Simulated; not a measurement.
# GaN (F-43m): C_N, q = +1, part 2 of 2

One charge state (+1) of a substitutional impurity in GaN (F-43m), run in a cell of 54 host atoms with 1 N taken out and 1 C put in.

Plane-wave PAW DFT, r2SCAN; relaxation and single points of a defect supercell at fixed charge in a uniform background.

So far: Starting point; Relaxing the atoms, r2SCAN.

## 3. Single point on the relaxed structure

Level of this step: plane-wave PAW DFT, r2SCAN; single point of a charged defect supercell on the structure relaxed with r2SCAN; PAW set soft_1.

This run also reports how far each state near the gap is spread.

File qp1.point/input.yaml:

```yaml
crystal:
  checkpoint: "../qp1.relax_smeared.run"
  host: checkpoint
total_charge: 1
basis:
  ecutwfc: 500
  xc_grid: 2
hamiltonian:
  xc: r2scan
  pseudopotentials: { kind: paw, paw: { folder: soft_1 } }
kpoints:
  mp_grid: { grid: [2, 2, 2], shift: [0.5, 0.5, 0.5] }
scf:
  occupations: { method: fermi_dirac, width: 0.01 }
  max_iter: 60
output:
  forces: true
  eigenvalues: true
  charged_corrections:
    epsilon: 6.0
    static_epsilon: 10.56
    defect_position: [0.416667, 0.416667, 0.416667]
  eigenstates: { localisation: true }
  populations: true
  band_densities: [{ bands: [v1, v1] }, { bands: [c1, c1] }]
  write_density: true
  write_potential: true
  volumetric_format: npy
checkpoint:
  read: "../qp1.relax_smeared.run"
  write: "../qp1.point.run"
  compress: false
  write_wavefunctions: false
  write_every: 100000
```

Command:

```bash
dft run input.yaml --threads 4 --pin off --max-ram 15073MiB --backend cpu --events-out ev --progress --plain --runs-dir out
```

Numbers of over 12 decimals in the logs are rounded to 6 here.

Log:

```text
[...]
crystal.checkpoint: the structure is that of <dir>, a `relax` run, at its step 7: its result, under r2scan at a charge of 1 e; 54 atoms read, 0 with a starting moment; crystal.structure_sha256 for this input is
[...]
Crystal: 54 atoms, lattice volume = 614.353 Å³
Basis set: ecut = 500 eV, 15593 PW (Γ), exchange–correlation on 144×144×144 points (8 copies of the dense FFT grid, shifted against one another)
Bands: 296, of which v1, the nominal top of the filled ones, is band 242 counted from 1 (241 counted from 0)
Symmetry: 1 space group operations
[...]
k-points: 4 of 8 (time reversal used)
[...]
Stability of the state it starts from, as read at its close in the unpolarized treatment: not read negative (Ritz values of 1 − χ₀K, real part plus size of imaginary part, from 1.0 to 1.3, by its mixing steps under no symmetry)
[...]
SCF iter   1: F=—  HF=-112634.666435 eV  |F-HF|=—  |Δ(HF+E_count)|=         —  Δρ=8.91e-7  dr2=6.02e-9  dr2_τ=5.82e-10  ethr=3.94e-12  ⟨swp⟩=3.2  Hψ=2928  notcnv=0
[...]
SCF iter   2: F=-112634.666435 eV  HF=-112634.666435 eV  |F-HF|=2.71e-9  |Δ(HF+E_count)|=   1.69e-9  Δρ=7.76e-7  dr2=4.84e-9  dr2_τ=4.93e-10  ethr=1.24e-12  ⟨swp⟩=6.0  Hψ=5283  notcnv=0
SCF 1 converged in 2 iterations: F = -112634.666435 eV  dr2 = 4.84e-9
[...]
SCF converged after 2 iterations
Free energy (F): -112634.666435 eV
[...]
Internal energy: -112634.656896 eV  (E = F + TS)
E sigma→0 (E₀):  -112634.661665 eV
Entropy (-TS):   -0.009539 eV (-0.177 meV/atom)
Fermi energy:    9.406374 eV
[...]
--- Forces (eV/Å), atoms counted from 1 ---
  atom   1  Ga     0.00009374     0.00067366    -0.00031795
  atom   2  N     -0.00052796    -0.00043457    -0.00038543
  [... 9 atoms left out ...]
  atom  12  N      0.00007295     0.00175364    -0.00171549
  [... 3 atoms left out ...]
  atom  16  N     -0.00076077    -0.00098537     0.00088527
  [... 7 atoms left out ...]
  atom  24  N     -0.00367498     0.00011629    -0.00211913
  [... 2 atoms left out ...]
  atom  27  Ga     0.00244324     0.00460652     0.00847216
  atom  28  C     -0.00981589     0.00197533    -0.00526976
  atom  29  Ga     0.01073232    -0.00397555     0.00770725
  [... 2 atoms left out ...]
  atom  32  N     -0.00302558    -0.00004531    -0.00331161
  atom  33  Ga     0.01130724     0.00425706     0.00166165
  [... 6 atoms left out ...]
  atom  40  N     -0.00004013     0.00108822    -0.00074889
  [... 4 atoms left out ...]
  atom  45  Ga     0.00084547    -0.00441600    -0.00122440
  [... 9 atoms left out ...]
  max |Σ_I F_I| component: 4.76e-3 eV/Å
--- Charged-cell corrections in eV (Makov–Payne, q = +1.000 e, ε = 6.000 of the electrons, 10.560 with the ions) ---
[...]
E_corr1          = +0.407697  (monopole, q²α_M/2εL)
  F Makov-Payne    = n/a  (the rows are of the electrons' constant alone; dft place-levels tells what screens the charge)
[...]
--- Band table (eV) ---
[...]
[... further k-points left out ...]
--- Löwdin populations: 54 sites ---
  site symbol       q [e]
     0     Ga     12.1478
     1      N      5.7871
  [... 9 atoms left out ...]
    11      N      5.7615
  [... 3 atoms left out ...]
    15      N      5.7618
  [... 7 atoms left out ...]
    23      N      5.7624
  [... 2 atoms left out ...]
    26     Ga     12.2123
    27      C      4.7410
    28     Ga     12.1996
  [... 2 atoms left out ...]
    31      N      5.7624
    32     Ga     12.1997
  [... 6 atoms left out ...]
    39      N      5.7618
  [... 4 atoms left out ...]
    44     Ga     12.1995
  [... 9 atoms left out ...]
  spilling = 0.001587 (of n_electrons = 484.000000)
--- Band densities, each state counted as filled ---
  window                                       electrons  max residual (eV)  cut levels
  bands: [v1, v1]                               2.000000             1.8e-5           0
  bands: [c1, c1]                               2.000000             2.0e-5           0
```

The job ended after 54 s (4 threads of Arm Neoverse V1, shared host; peak memory 4.3 GiB; 3.5 min of CPU time).

States next to the filling edge at the first k-point, on the run's own zero (eigenstates.tsv). The participation number counts the atoms that a state is spread over, of 54; bands count from 0.

| spin | band | energy (eV) | occupation | participation | largest share on | share |
| --- | --- | --- | --- | --- | --- | --- |
| both | 235 | 8.607 | 2.00 | 33.0 | N16 | 0.04 |
| both | 236 | 8.758 | 2.00 | 30.5 | N18 | 0.05 |
| both | 237 | 8.758 | 2.00 | 30.5 | N50 | 0.06 |
| both | 238 | 9.026 | 2.00 | 8.4 | C28 | 0.29 |
| both | 239 | 9.072 | 2.00 | 25.8 | C28 | 0.10 |
| both | 240 | 9.073 | 2.00 | 25.8 | C28 | 0.10 |
| both | 241 | 9.545 | 0.00 | 14.7 | C28 | 0.20 |
| both | 242 | 9.547 | 0.00 | 14.5 | C28 | 0.20 |
| both | 243 | 12.354 | 0.00 | 52.9 | N2 | 0.02 |
| both | 244 | 14.075 | 0.00 | 53.2 | N2 | 0.03 |
| both | 245 | 14.097 | 0.00 | 50.7 | Ga19 | 0.03 |

Valence electrons by atom (Löwdin), nearest atoms first, with the excess over far atoms of the same element, which can also hold differences between inequivalent host sites (the log counts sites from 0):

| atom | distance from the centre (Å) | electrons | excess |
| --- | --- | --- | --- |
| C28 | 0.03 | 4.741 | - |
| Ga27 | 1.96 | 12.212 | 0.063 |
| Ga29 | 1.97 | 12.200 | 0.050 |
| Ga33 | 1.97 | 12.200 | 0.050 |
| Ga45 | 1.98 | 12.200 | 0.050 |
| N12 | 3.18 | 5.762 | -0.027 |
| N16 | 3.18 | 5.762 | -0.027 |
| N24 | 3.19 | 5.762 | -0.026 |

Valence density in the ac plane at fractional y = 0.417, through the centre, with atoms of N and C within 0.45 Å of it. It is the smooth field of the valence electrons, not physical close to the nuclei.

Ten even steps from '0' (0.1 e/Å³) to '9' (3.3 e/Å³), each cell a mean:
```
211110123211110123210110123
110000001210000001210000001
110000000110000000110000000
221000001221000001221000001
476300001477300001476300001
389820001389830001389830001
259941111259951101259951101
123431122113431122123431122
210110123210110123210110123
210000001210000001210000001
110000000110000000110000000
221000000121000000221000001
476200001243200001376300001
499720001344420000389830001
269941001244431101259951101
123431122122321122123431122
211110123211110123211110123
210000001210000001210000001
110000000110000000110000000
221000001221000000221000001
476300001376200001376300001
399820001399820001389820001
259951101269951101259951101
123431122123431122123431122
```
Columns run along a (9.5 Å), rows up along c (9.5 Å). Atoms in or near the plane, at fractional coordinates: N at (0.08, 0.08), N at (0.08, 0.42), N at (0.08, 0.75), N at (0.42, 0.08), C at (0.42, 0.42), N at (0.42, 0.75), N at (0.75, 0.08), N at (0.75, 0.42), N at (0.75, 0.75).

Electrostatic potential energy in the ac plane at fractional y = 0.417, through the centre, with atoms of N and C within 0.45 Å of it. With pseudopotentials it is smooth inside the atoms' cores, unlike the true potential.

Ten even steps from '0' (-39 eV) to '9' (13 eV), each cell a mean:
```
879999789879999789879999879
778999977778999977778999977
788999998789999998789999998
878999999878999999878999999
523799999623799999623799999
600179999610179999610179999
840058777841058777840058778
786578788787578778787578778
879999879879999879879999789
778999977778999977778999977
788999998789999998788999998
888999999888999999878999999
523799999523799999623799999
600279999600179999610179999
840058878830058877841048778
786578778786468778787568778
879999789879999879878999879
778999977778999977778999977
788999998789999998778999998
888999999889999999888999999
623799999623799999623799999
610179999600279999610179999
840058777840058777840058777
786578778786568778786568778
```
Columns run along a (9.5 Å; values clipped at the 3rd and 97th percentile), rows up along c (9.5 Å). Atoms in or near the plane, at fractional coordinates: N at (0.08, 0.08), N at (0.08, 0.42), N at (0.08, 0.75), N at (0.42, 0.08), C at (0.42, 0.42), N at (0.42, 0.75), N at (0.75, 0.08), N at (0.75, 0.42), N at (0.75, 0.75).

From the caveats of place-levels on the r2SCAN run of this state at a 2×2×2 shifted mesh, each cut to its opening words:

- charge +1: it parts from the run at its places by a charge that spreads by about 1.9 Å along one vector (1.3 Å or more is wide), by the spins about the atoms, where the [...]
- charge +1: its alignment with the host at atomic sites is doubtful: the mean over the far sites moves by -0.0520 eV from their farther parts to their nearer, more than [...]

## 4. Results

- charge: +1
- total moment: none, the run has no spin polarisation
- energy over the lowest state of this charge, uncorrected: 0.04 eV
- energy gained in the first finished relaxation of this state as set up: 1.24 eV, from the randomly displaced start
- largest displacement from the ideal sites: 0.03 Å
- neighbours of C28: Ga 1.93, Ga 1.98, Ga 1.98, Ga 1.99, N 3.18, N 3.18, N 3.18, N 3.19, N 3.19, N 3.19, N 3.19, N 3.19, N 3.19, N 3.22 Å
- move of C28 off its site: 0.03 Å
- states at the filling edge: filled in part

In words: At charge +1 the cell relaxes by 1.24 eV from its start (a figure that depends in part on that start) in its first finished relaxation; after the last one (r2SCAN) atoms stand up to 0.03 Å from the ideal sites. place-levels (r2SCAN) holds charge +1 at 2 μB (lowest) and 0 μB (0.01 eV over the lowest), and puts (+1/0) at -0.08 eV (with band filling) above the valence top, with a gap of 2.17 eV. Another run of this charge, with another spin or start, lies 0.04 eV lower under r2SCAN at a 2×2×2 shifted mesh, a margin that sampling or further relaxation can turn. The energy fell by 1.243 eV from the randomly displaced start; against the sites as typed, Ga45 ends farthest off, by 0.03 Å, once the mean shift is taken out. Under r2SCAN at a 2×2×2 shifted mesh, some levels at the filling edge are filled in part, under a smearing of 0.01 eV. Fixed occupations did not converge here, and a width of 0.01 eV did. What this leaves open: r2SCAN makes the gap too small and tends to spread out bound carriers.

[Logs are printed without paths, hosts, clocks, repeated set-up lines and the standing remarks that a program may print on its own settings, such as how far it seeks lower states.]

[Hosts, paths, dates, database ids (printed as entryN), source tags and the programs' standing remarks are cut or masked in the printed files.]

[A defect's name tells the site on which it was built; relaxed atoms can leave that site.]

[For some hosts the program warned that the k-mesh of the response run may be too coarse for force constants and the static dielectric constant; such warnings are not shown here.]
